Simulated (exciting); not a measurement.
**Core excitons at the W L₃ edge of WN2**

Aim: the W L₃ absorption edge of WN2 with the electron–hole interaction treated explicitly, and what each term of the kernel does.

Program: exciting sodium. Level of theory: X-ray absorption, core-level Bethe-Salpeter equation, exchange and statically screened direct term, Tamm-Dancoff, all-electron LAPW+lo LDA. Results are calculated unless marked as measured.

### 1. The starting structure

It takes space group P6_3/mmc (No. 194, hexagonal). The conventional cell has a = 2.923 Å, b = 2.923 Å, c = 7.761 Å, α = 90.00°, β = 90.00°, γ = 120.00°. Nearest to W lie 6 N at 2.09 Å. Nearest to N lie 1 N at 1.40 Å and 3 W at 2.09 Å. Farther neighbours and most contacts between anions are not listed.

Coordinates:

```xyz
6
Lattice="2.9226 0.0000 0.0000 -1.4613 2.5310 0.0000 0.0000 0.0000 7.7614" Properties=species:S:1:pos:R:3 pbc="T T T"
W     1.4613    0.8437    1.9403
W     0.0000    1.6873    5.8210
N     0.0000    0.0000    4.5824
N     0.0000    0.0000    3.1790
N     0.0000    0.0000    0.7017
N     0.0000    0.0000    7.0597
```

Differences between curves are given as r.m.s. difference over r.m.s. height.

### 2. The self-consistent potential

The species files are the program's own, with muffin-tin radii set in the input.

The input, input.xml:

```
<input>
  <title>WN2</title>
  <structure speciespath="." autormt="false" epslat="1.0e-5">
    <crystal>
      <basevect>5.5228339973 0.0000000000 0.0000000000</basevect>
      <basevect>-2.7614169987 4.7829145426 0.0000000000</basevect>
      <basevect>0.0000000000 0.0000000000 14.6669134057</basevect>
    </crystal>
    <species speciesfile="W.xml" rmt="1.865">
      <atom coord="0.6666666667 0.3333333333 0.2500000000"/>
      <atom coord="0.3333333333 0.6666666667 0.7500000000"/>
    </species>
    <species speciesfile="N.xml" rmt="1.286">
      <atom coord="0.0000000000 0.0000000000 0.5904091000"/>
      <atom coord="0.0000000000 0.0000000000 0.4095909000"/>
      <atom coord="0.0000000000 0.0000000000 0.0904091000"/>
      <atom coord="0.0000000000 0.0000000000 0.9095909000"/>
    </species>
  </structure>
  <groundstate do="fromscratch" xctype="LDA_PW" ngridk="6 6 2" rgkmax="7" gmaxvr="15" nempty="8" swidth="0.001" maxscl="100" epsengy="1e-5"/>
</input>
```

Launch:

```sh
$ OMP_NUM_THREADS=1 mpirun -n 4 exciting
```

Log:

```text
EXCITING SODIUM started
********************************************************************************
* Ground-state run starting from atomic densities                              *
********************************************************************************
+ Starting initialization                                                      +
 Lattice vectors (cartesian) :
      5.5228339973      0.0000000000      0.0000000000
     -2.7614169987      4.7829145426      0.0000000000
      0.0000000000      0.0000000000     14.6669134057
 Reciprocal lattice vectors (cartesian) :
      1.1376741199      0.6568364594     -0.0000000000
      0.0000000000      1.3136729187      0.0000000000
      0.0000000000     -0.0000000000      0.4283917913
 Unit cell volume                           :     387.4300822883
 Brillouin zone volume                      :       0.6402451043
 Species :    1 (W)
     parameters loaded from                 :    W.xml
     name                                   :    tungsten
     nuclear charge                         :     -74.00000000
     electronic charge                      :      74.00000000
     atomic mass                            :  335119.81910000
     muffin-tin radius                      :       1.86500000
     # of radial points in muffin-tin       :     600
     atomic positions (lattice) :
       1 :   0.00000000  0.00000000  0.00000000
       2 :   0.66666667  0.33333333  0.50000000
 Species :    2 (N)
     parameters loaded from                 :    N.xml
     name                                   :    nitrogen
     nuclear charge                         :      -7.00000000
     electronic charge                      :       7.00000000
     atomic mass                            :   25532.72506000
     muffin-tin radius                      :       1.28600000
     # of radial points in muffin-tin       :     250
     atomic positions (lattice) :
       1 :   0.33333333  0.66666667  0.34040910
       2 :   0.33333333  0.66666667  0.15959090
       3 :   0.33333333  0.66666667  0.84040910
       4 :   0.33333333  0.66666667  0.65959090
 Total number of atoms per unit cell        :       6
 Spin treatment                             :    spin-unpolarised
 Number of Bravais lattice symmetries       :      24
 Number of crystal symmetries               :      24
 k-point grid                               :       6    6    2
 Total number of k-points                   :      14
 k-point set is reduced with crystal symmetries
 R^MT_min * |G+k|_max (rgkmax)              :       7.00000000
 Species with R^MT_min                      :       2 (N)
 Maximum |G+k| for APW functions            :       5.44323484
 Maximum |G| for potential and density      :      15.00000000
 G-vector grid sizes                        :      27    27    72
 Total number of G-vectors                  :   22109
 Maximum angular momentum used for
     APW functions                          :       8
     computing H and O matrix elements      :       8
     potential and density                  :       8
     inner part of muffin-tin               :       2
 Total nuclear charge                       :    -176.00000000
 Total electronic charge                    :     176.00000000
 Total core charge                          :     100.00000000
 Total valence charge                       :      76.00000000
 Number of empty states                     :       8
 Total number of valence states             :      47
 Maximum Hamiltonian size                   :    1138
 Maximum number of plane-waves              :    1068
 Total number of local-orbitals             :      70
 Exchange-correlation type                  :       3
     Perdew-Wang, Phys. Rev. B 45, 13244 (1992)
 Smearing scheme                            :    Gaussian
 Smearing width                             :       0.00100000
 Using multisecant Broyden potential mixing
+ Ending initialization                                                        +
********************************************************************************
* Groundstate module started                                                   *
********************************************************************************
 Output level for this task is set to normal
+ Self-consistent loop started                                                 +
 Density and potential initialised from atomic data
+ SCF iteration number :    1                                                  +
 Total energy                               :    -32485.94054057
 _______________________________________________________________
 Fermi energy                               :         0.54912656
 Kinetic energy                             :     36646.88488210
 Coulomb energy                             :    -68475.18537824
 Exchange energy                            :      -640.37419079
 Correlation energy                         :       -17.26585364
 DOS at Fermi energy (states/Ha/cell)       :         0.00000000
 Electron charges :
     core                                   :       100.00000000
     core leakage                           :         0.00055843
     valence                                :        76.00000000
     interstitial                           :        16.88992965
     charge in muffin-tin spheres :
                  atom     1     W          :        69.09085182
                  atom     2     W          :        69.09085182
                  atom     3     N          :         5.23209168
                  atom     4     N          :         5.23209168
                  atom     5     N          :         5.23209168
                  atom     6     N          :         5.23209168
     total charge in muffin-tins            :       159.11007035
     total charge                           :       176.00000000
 Estimated fundamental gap                  :         0.06907452
        valence-band maximum at   14      0.3333  0.3333  0.5000
     conduction-band minimum at    1      0.0000  0.0000  0.0000
[... further iterations ...]
| Convergence targets achieved. Performing final SCF iteration                 +
 Total energy                               :    -32531.15104600
 _______________________________________________________________
 Fermi energy                               :         0.56400781
 Kinetic energy                             :     36613.05995468
 Coulomb energy                             :    -68486.39652958
 Exchange energy                            :      -640.55360347
 Correlation energy                         :       -17.26086763
 DOS at Fermi energy (states/Ha/cell)       :         0.00000000
 Electron charges :
     core                                   :       100.00000000
     core leakage                           :         0.00054950
     valence                                :        76.00000000
     interstitial                           :        17.30693323
     charge in muffin-tin spheres :
                  atom     1     W          :        69.55726572
                  atom     2     W          :        69.55726572
                  atom     3     N          :         4.89463383
                  atom     4     N          :         4.89463383
                  atom     5     N          :         4.89463383
                  atom     6     N          :         4.89463383
     total charge in muffin-tins            :       158.69306677
     total charge                           :       176.00000000
 Estimated fundamental gap                  :         0.05575597
        valence-band maximum at   14      0.3333  0.3333  0.5000
     conduction-band minimum at    1      0.0000  0.0000  0.0000
+ Self-consistent loop stopped                                                 +
 STATE.OUT is written
********************************************************************************
* Groundstate module stopped                                                   *
********************************************************************************
 Total time spent (seconds)                 :       133.89
| EXCITING SODIUM stopped                                                      =
```

Wall time 2.2 min (4 MPI ranks of Intel Xeon at 2.70GHz, shared host).

The mesh shows a gap of 1.52 eV. Core levels (Dirac, from the valence top):

```csv
atom,level,energy (eV)
W,3s1/2,-2749.7
W,3p1/2,-2517.8
W,3p3/2,-2225.6
W,3d3/2,-1834.0
W,3d5/2,-1770.4
W,4s1/2,-562.9
W,4p1/2,-466.7
W,4p3/2,-398.8
W,4d3/2,-240.6
W,4d5/2,-228.1
N,1s1/2,-374.7
```

### 3. A richer basis for the empty states

Each species file gets more local orbitals, built from u and its energy derivative at 0.15 Ha and u at 0.9 Ha.

input.xml is that of step 2.

The input, SPECIES.xml, added lines:

```
<lo l="L">  <!-- L = 0, 1, 2, and 3 from Cs on -->
  <wf matchingOrder="0" trialEnergy="0.1500" searchE="false"/>
  <wf matchingOrder="1" trialEnergy="0.1500" searchE="false"/>
  <wf matchingOrder="0" trialEnergy="0.9000" searchE="false"/>
</lo>
```

Launch:

```sh
$ OMP_NUM_THREADS=1 mpirun -n 4 exciting
```

Log:

```text
EXCITING SODIUM started
********************************************************************************
* Ground-state run starting from atomic densities                              *
********************************************************************************
+ Starting initialization                                                      +
[... lattice and species ...]
 Spin treatment                             :    spin-unpolarised
 Number of Bravais lattice symmetries       :      24
[...]
valence-band maximum at   14      0.3333  0.3333  0.5000
     conduction-band minimum at    1      0.0000  0.0000  0.0000
+ Self-consistent loop stopped                                                 +
 STATE.OUT is written
********************************************************************************
* Groundstate module stopped                                                   *
********************************************************************************
 Total time spent (seconds)                 :       174.41
| EXCITING SODIUM stopped                                                      =
[key lines of the parts left out:]
Total energy                               :    -32531.15130522
Fermi energy                               :         0.56407860
```

It took 2.9 min on 4 MPI ranks.

Against the first ground state the total energy moves by -1 meV an atom and the gap by 0.00 eV.

(Continued in part 2 of 3.)

[Banner, clock and machine lines of the logs are left out without a mark of their own.]

[Logs are printed without paths, hosts, clocks, repeated set-up lines and the standing remarks that a program may print on its own settings, such as how far it seeks lower states.]

[Hosts, paths, dates, database ids (printed as entryN), source tags and the programs' standing remarks are cut or masked in the printed files.]
